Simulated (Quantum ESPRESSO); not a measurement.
# Near-edge structure at the Sn K edge of SnP (Fm-3m), part 2 of 2

Aim: the near-edge shape at the Sn K edge of SnP (Fm-3m), and what the core hole does to it.

Quantum ESPRESSO 7.5; X-ray absorption near-edge structure, plane-wave PAW LDA, one-electron final states by a Lanczos continued fraction.

So far. Step 7 (Spectrum with XCH, Sn atom 1): Main maxima below 30 eV (height): 5.4 eV (1.10).  Step 10 (Spectrum with FCH, Sn atom 1): The scaled spectrum changes by 2 % r.m.s. The highest intensity below 24 eV stays at 5.4 eV.

## (13) Spectrum with XCH, Sn atom 1

Changed against the first core-hole run: supercell atoms from 8 to 2.

The input, xspectra.in:

```
&input_xspectra
   calculation='xanes_dipole', edge='K'
   prefix='x', outdir='tmp', xiabs=1, xe0=10.8571
   xonly_plot=.false., x_save_file='xanes.sav'
   xniter=3000, xcheck_conv=20, xerror=0.005
   xcoordcrys=.false., xepsilon(1)=1, xepsilon(2)=0, xepsilon(3)=0
/
&plot
   xnepoint=501, xemin=-10, xemax=70, terminator=.true., cut_occ_states=.true.
   xgamma=0.4
/
&pseudos
   filecore='../Sn.wfc'
/
&cut_occ
   cut_desmooth=0.1, cut_stepl=0.05, cut_stepu=0.05, cut_ierror=1e-5
/
7 7 7 0 0 0
```

The run is started by

```bash
$ OMP_NUM_THREADS=1 mpirun --oversubscribe --bind-to none -np 4 xspectra.x -nk 4 -in xspectra.in > xspectra.out
```

It took 20 s on 4 MPI ranks of Intel Xeon Platinum 8488C (Sapphire Rapids), shared host; peak memory 0.08 GiB.

These settings depart from the first run's and aren't meant as converged.

The scaled spectrum changes by 1 % r.m.s. The highest intensity below 24 eV stays at 5.4 eV.

```
E (eV)  first run  this run
  -2.0       0.47      0.50
  -0.5       0.63      0.66
   1.0       0.81      0.84
   2.5       0.98      0.99
   4.0       1.08      1.08
   5.5       1.10      1.11
   7.0       1.07      1.08
   8.5       1.03      1.04
  10.0       1.00      1.00
  11.5       1.00      0.98
  13.0       1.00      0.98
  14.5       1.00      0.99
  16.0       1.01      1.00
  17.5       1.00      0.99
  19.0       0.98      0.97
  20.5       0.95      0.94
  22.0       0.94      0.94
  23.5       0.95      0.95
  25.0       0.98      0.99
  26.5       1.03      1.03
  28.0       1.06      1.05
  29.5       1.08      1.06
  31.0       1.10      1.07
```

## (14) Supercell with XCH, Sn atom 1

This attempt departs from the first core-hole run: mixing parameter to 1.5 and limit of SCF steps to 50.

The input, scf.in:

```
&control
   calculation='scf', prefix='x', pseudo_dir='../pp', outdir='tmp', tprnfor=.true.
/
&system
   ibrav=0, nat=8, ntyp=3, nbnd=48
   ecutwfc=47, ecutrho=280
   occupations='smearing', smearing='mv', degauss=0.015
/
&electrons
   conv_thr=8.0e-08, electron_maxstep=50
   mixing_beta=1.5
/
ATOMIC_SPECIES
Sn0 1.0 Sn.lda-dn-kjpaw-1sch.UPF
Sn 1.0 Sn.lda-dn-kjpaw.UPF
P 1.0 P.lda-nl-kjpaw.UPF
CELL_PARAMETERS angstrom
  0.00000000 0.00000000 5.55867269
  5.55867269 0.00000000 0.00000000
  0.00000000 5.55867269 0.00000000
ATOMIC_POSITIONS crystal
Sn0  0.50000000 0.50000000 0.50000000
Sn   0.50000000 0.00000000 0.00000000
Sn   0.00000000 0.00000000 0.50000000
Sn   0.00000000 0.50000000 0.00000000
P    0.00000000 0.00000000 0.00000000
P    0.00000000 0.50000000 0.50000000
P    0.50000000 0.50000000 0.00000000
P    0.50000000 0.00000000 0.50000000
K_POINTS automatic
5 5 5 0 0 0
```

The run is started by

```bash
$ OMP_NUM_THREADS=1 mpirun --oversubscribe --bind-to none -np 4 pw.x -nk 4 -in scf.in > scf.out
```

Run time: 20 s. Hardware: 4 MPI ranks; peak memory 0.22 GiB; 81 s of CPU time.

The risk here was that mixing_beta is above one, yet the run reaches the same energy as before to within 5 meV: the setting changed the path, not the result.

## (15) Spectrum with XCH, Sn atom 1

xspectra.in: that of step 13 with these lines changed.

```diff
@@ -2,3 +2,3 @@
    calculation='xanes_dipole', edge='K'
-   prefix='x', outdir='tmp', xiabs=1, xe0=10.8571
+   prefix='x', outdir='tmp', xiabs=1, xe0=10.296
    xonly_plot=.false., x_save_file='xanes.sav'
@@ -17,2 +17,2 @@
 /
-7 7 7 0 0 0
+3 3 3 0 0 0
```

The run is started by

```bash
$ OMP_NUM_THREADS=1 mpirun --oversubscribe --bind-to none -np 4 xspectra.x -nk 4 -in xspectra.in > xspectra.out
```

It took 15 s on 4 MPI ranks; peak memory 0.15 GiB; 60 s of CPU time.

The field is the same as before. This run also has another mesh (3×3×3 against 4×4×4), so the 3 % r.m.s. difference can't be laid on the changed setting alone. The highest intensity below 24 eV goes from 5.4 eV (1.10) to 5.2 eV (1.11).

## (16) What the core hole does

Both curves are counted from their own zero, so only the shift of weight within the empty states shows.

```
E (eV)  no hole   XCH
  -2.0     0.43  0.47
  -1.0     0.52  0.57
   0.0     0.62  0.69
   1.0     0.73  0.81
   2.0     0.84  0.93
   3.0     0.93  1.02
   4.0     1.00  1.08
   5.0     1.05  1.10
   6.0     1.08  1.10
   7.0     1.10  1.07
   8.0     1.09  1.04
   9.0     1.08  1.02
  10.0     1.06  1.00
  11.0     1.04  1.00
  12.0     1.03  0.99
  13.0     1.02  1.00
  14.0     1.01  1.00
  15.0     1.02  1.00
  16.0     1.02  1.01
  17.0     1.03  1.01
  18.0     1.03  1.00
  19.0     1.02  0.98
  20.0     1.00  0.96
  21.0     0.98  0.95
  22.0     0.96  0.94
  23.0     0.94  0.94
  24.0     0.94  0.96
  25.0     0.95  0.98
  26.0     0.97  1.01
  27.0     1.00  1.04
  28.0     1.02  1.06
  29.0     1.04  1.07
  30.0     1.05  1.09
  31.0     1.05  1.10
  32.0     1.06  1.11
```

With each curve scaled to its own mean, the area from −2 to 6 eV with the hole is 7.0 against 6.5, and the centre of weight from −1 to 20 eV moves by -0.2 eV (first and strongest maxima below 20 eV: 7.3 eV (1.10) and 17.5 eV (1.03) without the hole, 5.4 eV (1.10) with it), a small effect on these measures.

## (17) Runs not followed above

These runs aren't followed: redraws of a spectrum that repeat one shown, runs with a planted fault or a state judged unsound, or a program's part that gave no sound spectrum.

| program | step | status | elapsed |
| --- | --- | --- | --- |
| Quantum ESPRESSO | no core hole, redrawn | converged | 4.3 s |
| Quantum ESPRESSO | spectrum with XCH, redrawn | converged | 1.5 s |

## (18) Outcome

| Property | Result |
| --- | --- |
| absorber and edge | Sn K, atom 1 of the ground-state input (counted from 1) |
| surroundings | 6 P at 2.78 Å (octahedral, site symmetry m-3m) |
| highest intensity below 24 eV | 5.4 eV above the zero, height 1.10 |

The Sn K edge of atom 1, with 6 P at 2.78 Å (octahedral, site symmetry m-3m), has its highest intensity of the first 24 eV at 5.4 eV above the zero, 1.1 times the mean level of the first 20 eV (Lorentzian half width 4.25 eV (not a setting of the program: the run's 0.4 eV curve was folded afterwards with a further Lorentzian)). With each curve scaled to its own mean, the area from −2 to 6 eV with the hole is 7.0 against 6.5, and the centre of weight from −1 to 20 eV moves by -0.2 eV (first and strongest maxima below 20 eV: 7.3 eV (1.10) and 17.5 eV (1.03) without the hole, 5.4 eV (1.10) with it), a small effect on these measures. Changing the core hole to FCH alters the shape by 2 % r.m.s., so the result is insensitive to this choice. A cell with holes 3.9 Å apart changes the curve by 1 % r.m.s. (1 % after the best shift). The primitive cell holds an odd number of electrons, so a spin-paired run has to come out metallic; that is right for a metal, but some such compounds are magnetic or distorted insulators. The holes are only 5.6 Å apart, so the shape is probably not converged with cell size; no larger cell was run here. The structure is a computed Materials Project entry and may be a hypothetical form.

[Logs are printed without paths, hosts, clocks, repeated set-up lines and the standing remarks that a program may print on its own settings, such as how far it seeks lower states.]

[Hosts, paths, dates, database ids (printed as entryN), source tags and the programs' standing remarks are cut or masked in the printed files.]

[Lists of maxima count a maximum above −3 eV only where it reaches 4 % of the highest in the window and stands out from its surroundings by 2 % of it (1.5 % where it reaches 55 %); shoulders and weaker maxima are passed over, and of the rest the first, up to two pre-edge ones and the few strongest are named.]
